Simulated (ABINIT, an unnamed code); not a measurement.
# CdSe (F-43m): one GW calculation in two programs, part 2 of 2

Aim: repeat a many-body step on CdSe (F-43m) in a second program.

ABINIT 10.8.3 and the unnamed code; PBE and many-body steps on it, plane waves. Known limits of the many-body steps: not at the basis limit; mesh may overstate the screening; no spin-orbit coupling; coarse k mesh.

So far. Step 4 (ABINIT, norm-conserving, Godby-Needs plasmon pole): The gap on the mesh goes from 0.64 eV to 1.27 eV, a correction of +0.63 eV. Step 5 (unnamed code, norm-conserving, Godby-Needs plasmon pole): Against G0W0 in ABINIT (4×4×4 mesh, 167 bands, screening to 176.9 eV, Godby-Needs plasmon pole), the gap moves by −0.046 eV.

## Step 6: unnamed code, PAW, contour deformation

This step: G0W0 on PBE, plane waves, PAW.

File input.yaml:

```yaml
crystal:
  lattice:
    - [0.0, 3.025, 3.025]
    - [3.025, 0.0, 3.025]
    - [3.025, 3.025, 0.0]
  atoms:
    - { symbol: Cd, position: [0.0, 0.0, 0.0] }
    - { symbol: Se, position: [0.75, 0.75, 0.75] }
kpoints:
  mp_grid: { grid: [4, 4, 4] }
hamiltonian:
  xc: pbe
scf:
  occupations: { method: fixed }
gw:
  n_empty_bands: 145
  ecut_chi: 176.87
  qp_bands: [v2, c2]
  qp_kpoints: [[0.0, 0.0, 0.0]]
  screening: { model: contour_deformation }
```

The run is started by

```
dft run input.yaml --threads 4 --pin off --max-ram 14745MiB --backend cpu --events-out ev --progress --plain --runs-dir out
```

Numbers of over 12 decimals in the logs are rounded to 6 here.

Log:

```text
[...]
Crystal: 2 atoms, lattice volume = 55.361 Å³
Basis set: ecut = 420 eV, 1067 PW (Γ)
Bands: 22, of which v1, the nominal top of the filled ones, is band 18 counted from 1 (17 counted from 0)
Symmetry: 24 space group operations
[...]
k-points: 8 of 64 (time reversal used)
[...]
SCF iter   1: F=—  HF=-13724.700379 eV  |F-HF|=—  |Δ(HF+E_count)|=         —  Δρ=4.49e-4  dr2=7.36e-5  ethr=1.77e-3  ⟨swp⟩=4.8  Hψ=646  notcnv=0  defer=13
[...]
SCF iter   6: F=-13724.701155 eV  HF=-13724.701155 eV  |F-HF|=2.94e-9  |Δ(HF+E_count)|=   3.27e-8  Δρ=3.31e-6  dr2=6.56e-9  ethr=1.03e-10  ⟨swp⟩=4.2  Hψ=643  notcnv=0
SCF 1 converged in 6 iterations: F = -13724.701155 eV  dr2 = 6.56e-9
[...]
NSCF: frozen V_eff on 8 k-points
G₀W₀ screening: q 1/8
[... further progress lines ...]
[...]
SCF converged after 6 iterations
Free energy (F): -13724.701155 eV
[...]
Internal energy: -13724.701155 eV  (E = F + TS)
E sigma→0 (E₀):  -13724.701155 eV
Fermi energy:    7.738700 eV
[...]
--- Band table (eV; the first three rows and the last of 8) ---
  k-point 0: bands = [... 14 lower, 0.1180, 7.7387, 7.7387, 7.7387, 8.3663, 13.6627, 13.6627, 13.6627]
  k-point 1: bands = [... 14 lower, 0.1201, 5.0277, 7.3233, 7.3233, 10.0561, 13.7115, 14.1913, 14.1913]
  k-point 2: bands = [... 14 lower, 0.4274, 3.2519, 6.9655, 6.9655, 10.1409, 14.1786, 14.1786, 15.1802]
  k-point 7: bands = [... 14 lower, 0.6284, 3.6716, 5.4462, 5.4574, 12.8331, 12.9429, 14.2267, 15.3354]
--- G₀W₀: contour deformation, 8 samples at zero and on the imaginary axis and 2 off it, 64 q-points, 145 empty bands' worth ---
[...]
0    17      7.7387   -20.1164     2.1047   -17.4980  0.7172     7.2005     7.2249  root
     0    18      7.7387   -20.1164     2.1047   -17.4980  0.7172     7.2005     7.2249  root
     0    19      8.3663    -8.9158    -3.7656   -12.7559  0.7458     8.4411     8.4408  root
     0    20     13.6627    -6.6350    -4.4179   -11.2145  0.7284    13.8260    13.8243  root
```

Wall time 21 s (4 threads of Arm Neoverse V1, shared host); peak memory 0.59 GiB.

This step gave:

```yaml
g0w0_gap_on_the_points_computed: 1.216 eV
starting_gap_on_the_mesh: 0.6276 eV
z_at_the_valence_top: 0.7172
z_at_the_conduction_bottom: 0.7458
k_of_the_valence_top: 0, 0, 0
k_of_the_conduction_bottom: 0, 0, 0
gap_by_the_linearised_equation: 1.241 eV
```

Against G0W0 in ABINIT (4×4×4 mesh, 167 bands, screening to 176.9 eV, Godby-Needs plasmon pole), the gap moves by −0.053 eV.

## Step 7: unnamed code, norm-conserving, contour deformation

This step: G0W0 on PBE, plane waves, norm-conserving pseudopotentials.

Edit input.yaml of step 6 so:

```diff
@@ -12,2 +12,3 @@
   xc: pbe
+  pseudopotentials: { kind: nc, accuracy: stringent }
 scf:
@@ -20 +21,4 @@
   screening: { model: contour_deformation }
+  pair_densities: pseudo
+basis:
+  ecutwfc: 1306.15
```

Log:

```text
[...]
Crystal: 2 atoms, lattice volume = 55.361 Å³
Basis set: ecut = 1306.15 eV, 5961 PW (Γ)
Bands: 27, of which v1, the nominal top of the filled ones, is band 22 counted from 1 (21 counted from 0)
Symmetry: 24 space group operations
[...]
k-points: 8 of 64 (time reversal used)
[...]
k-point 7: bands = [... 18 lower, 1.2509, 4.2994, 6.0743, 6.0863, 13.4622, 13.5732, 14.8599, 15.9681, ... 1 higher]
[...]
0    21      8.3663   -18.7587     2.1513   -16.0699  0.7176     7.8002     7.8288  root
     0    22      8.3663   -18.7587     2.1513   -16.0699  0.7176     7.8002     7.8288  root
     0    23      8.9931    -8.0699    -3.7112   -11.7515  0.7462     8.9635     8.9635  root
     0    24     14.2961    -5.8882    -4.4431   -10.4985  0.7284    14.4652    14.4633  root
[key lines of the parts left out:]
SCF converged after 7 iterations
Free energy (F): -13972.191860 eV
Fermi energy:    8.366280 eV
```

Elapsed: 46 s, on 4 threads; peak memory 1.2 GiB.

This step gave:

| Quantity | Value |
| --- | --- |
| G0W0 gap on the points computed | 1.135 eV |
| starting gap on the mesh | 0.6269 eV |
| k of the valence top | 0, 0, 0 |
| k of the conduction bottom | 0, 0, 0 |
| gap by the linearised equation | 1.163 eV |

Against G0W0 in the unnamed code (4×4×4 mesh, 163 bands, screening to 176.87 eV, contour deformation), the gap moves by −0.081 eV.

## Step 8: The runs together

Times are wall times on the hardware named with each run, good to a factor of about two.

```tsv
run	mesh	bands	screening cutoff (eV)	DFT gap (eV)	gap on the mesh (eV)	direct (eV)	ε∞ used	time
ABINIT, norm-conserving, Godby-Needs plasmon pole	4×4×4	167	176.9	0.639	1.269	1.269	36.93	-
unnamed code, norm-conserving, Godby-Needs plasmon pole	4×4×4	167	176.87	0.627	1.223	-	37.57	33 s
unnamed code, PAW, contour deformation	4×4×4	163	176.87	0.628	1.216	-	37.39	21 s
unnamed code, norm-conserving, contour deformation	4×4×4	167	176.87	0.627	1.135	-	37.57	46 s
```

## Step 9: Outcome

```
ABINIT, norm-conserving, Godby-Needs plasmon pole : 1.269 eV
unnamed code, norm-conserving, Godby-Needs plasmon pole : 1.223 eV
unnamed code, PAW, contour deformation                  : 1.216 eV
unnamed code, norm-conserving, contour deformation      : 1.135 eV
known limits                                      : not at the basis limit; mesh may overstate the screening; no spin-orbit coupling; coarse k mesh
```

In words: unnamed code, norm-conserving, Godby-Needs plasmon pole lies −0.046 eV from ABINIT, norm-conserving, Godby-Needs plasmon pole; the starts differ by −0.013 eV and the shifts by −0.033 eV. The unnamed code, PAW, contour deformation lies −0.053 eV from ABINIT, norm-conserving, Godby-Needs plasmon pole; the starts differ by −0.012 eV and the shifts by −0.041 eV. The unnamed code solves the quasiparticle equation for its root while ABINIT linearises it; linearised, the unnamed code gives 1.241 eV, −0.028 eV from ABINIT. The unnamed code, norm-conserving, contour deformation lies −0.134 eV from ABINIT, norm-conserving, Godby-Needs plasmon pole; the starts differ by −0.013 eV and the shifts by −0.122 eV. The unnamed code solves the quasiparticle equation for its root while ABINIT linearises it; linearised, the unnamed code gives 1.163 eV, −0.106 eV from ABINIT. Rows with PAW differ in potentials and in the treatment of core-valence exchange; only pairs with norm-conserving files and the same frequency model test the programs themselves. The unnamed code builds its density on the GW mesh itself and its time holds the whole chain; ABINIT read a density from a denser mesh. Bands and cutoff are finite, so the gap is not at the basis limit. The miss can reach some tenths of an eV and take either sign; the mesh is an error of its own. In the G0W0 runs levels were corrected at 1 k point alone, so a gap called «on the mesh» is the least over those, and an edge elsewhere would be missed. The 4×4×4 mesh is coarse for this cell (its supercell is 17 Å along the shortest edge). The RPA ε∞ on it, from the PBE start, is 37.57; such meshes misread the long-range screening, most where the gap is narrow. The RPA ε∞ on this mesh reaches over 25; with a narrow direct gap a coarse mesh can overstate it, and the correction is then too small. The many-body steps are scalar-relativistic: spin-orbit coupling is not in them.

[Paths, hosts, dates, memory and timing lines, banners, echoed tables and standing remarks are left out of the program output.]

[Logs are printed without paths, hosts, clocks, repeated set-up lines and the standing remarks that a program may print on its own settings, such as how far it seeks lower states.]

[Runs of the session that timed out or met a known fault of the program may be left out.]

[Hosts, paths, dates, database ids (printed as entryN), source tags and the programs' standing remarks are cut or masked in the printed files.]

[G0W0 gaps are taken among the corrected bands and points alone; a level outside them can change the order at an edge.]

[Where the unnamed code stands beside ABINIT at settings called matched, ABINIT's density can come from a denser mesh and the files from another edition; pairs whose starting gaps differed by over 0.03 eV were left out, so agreement reads better than it is.]
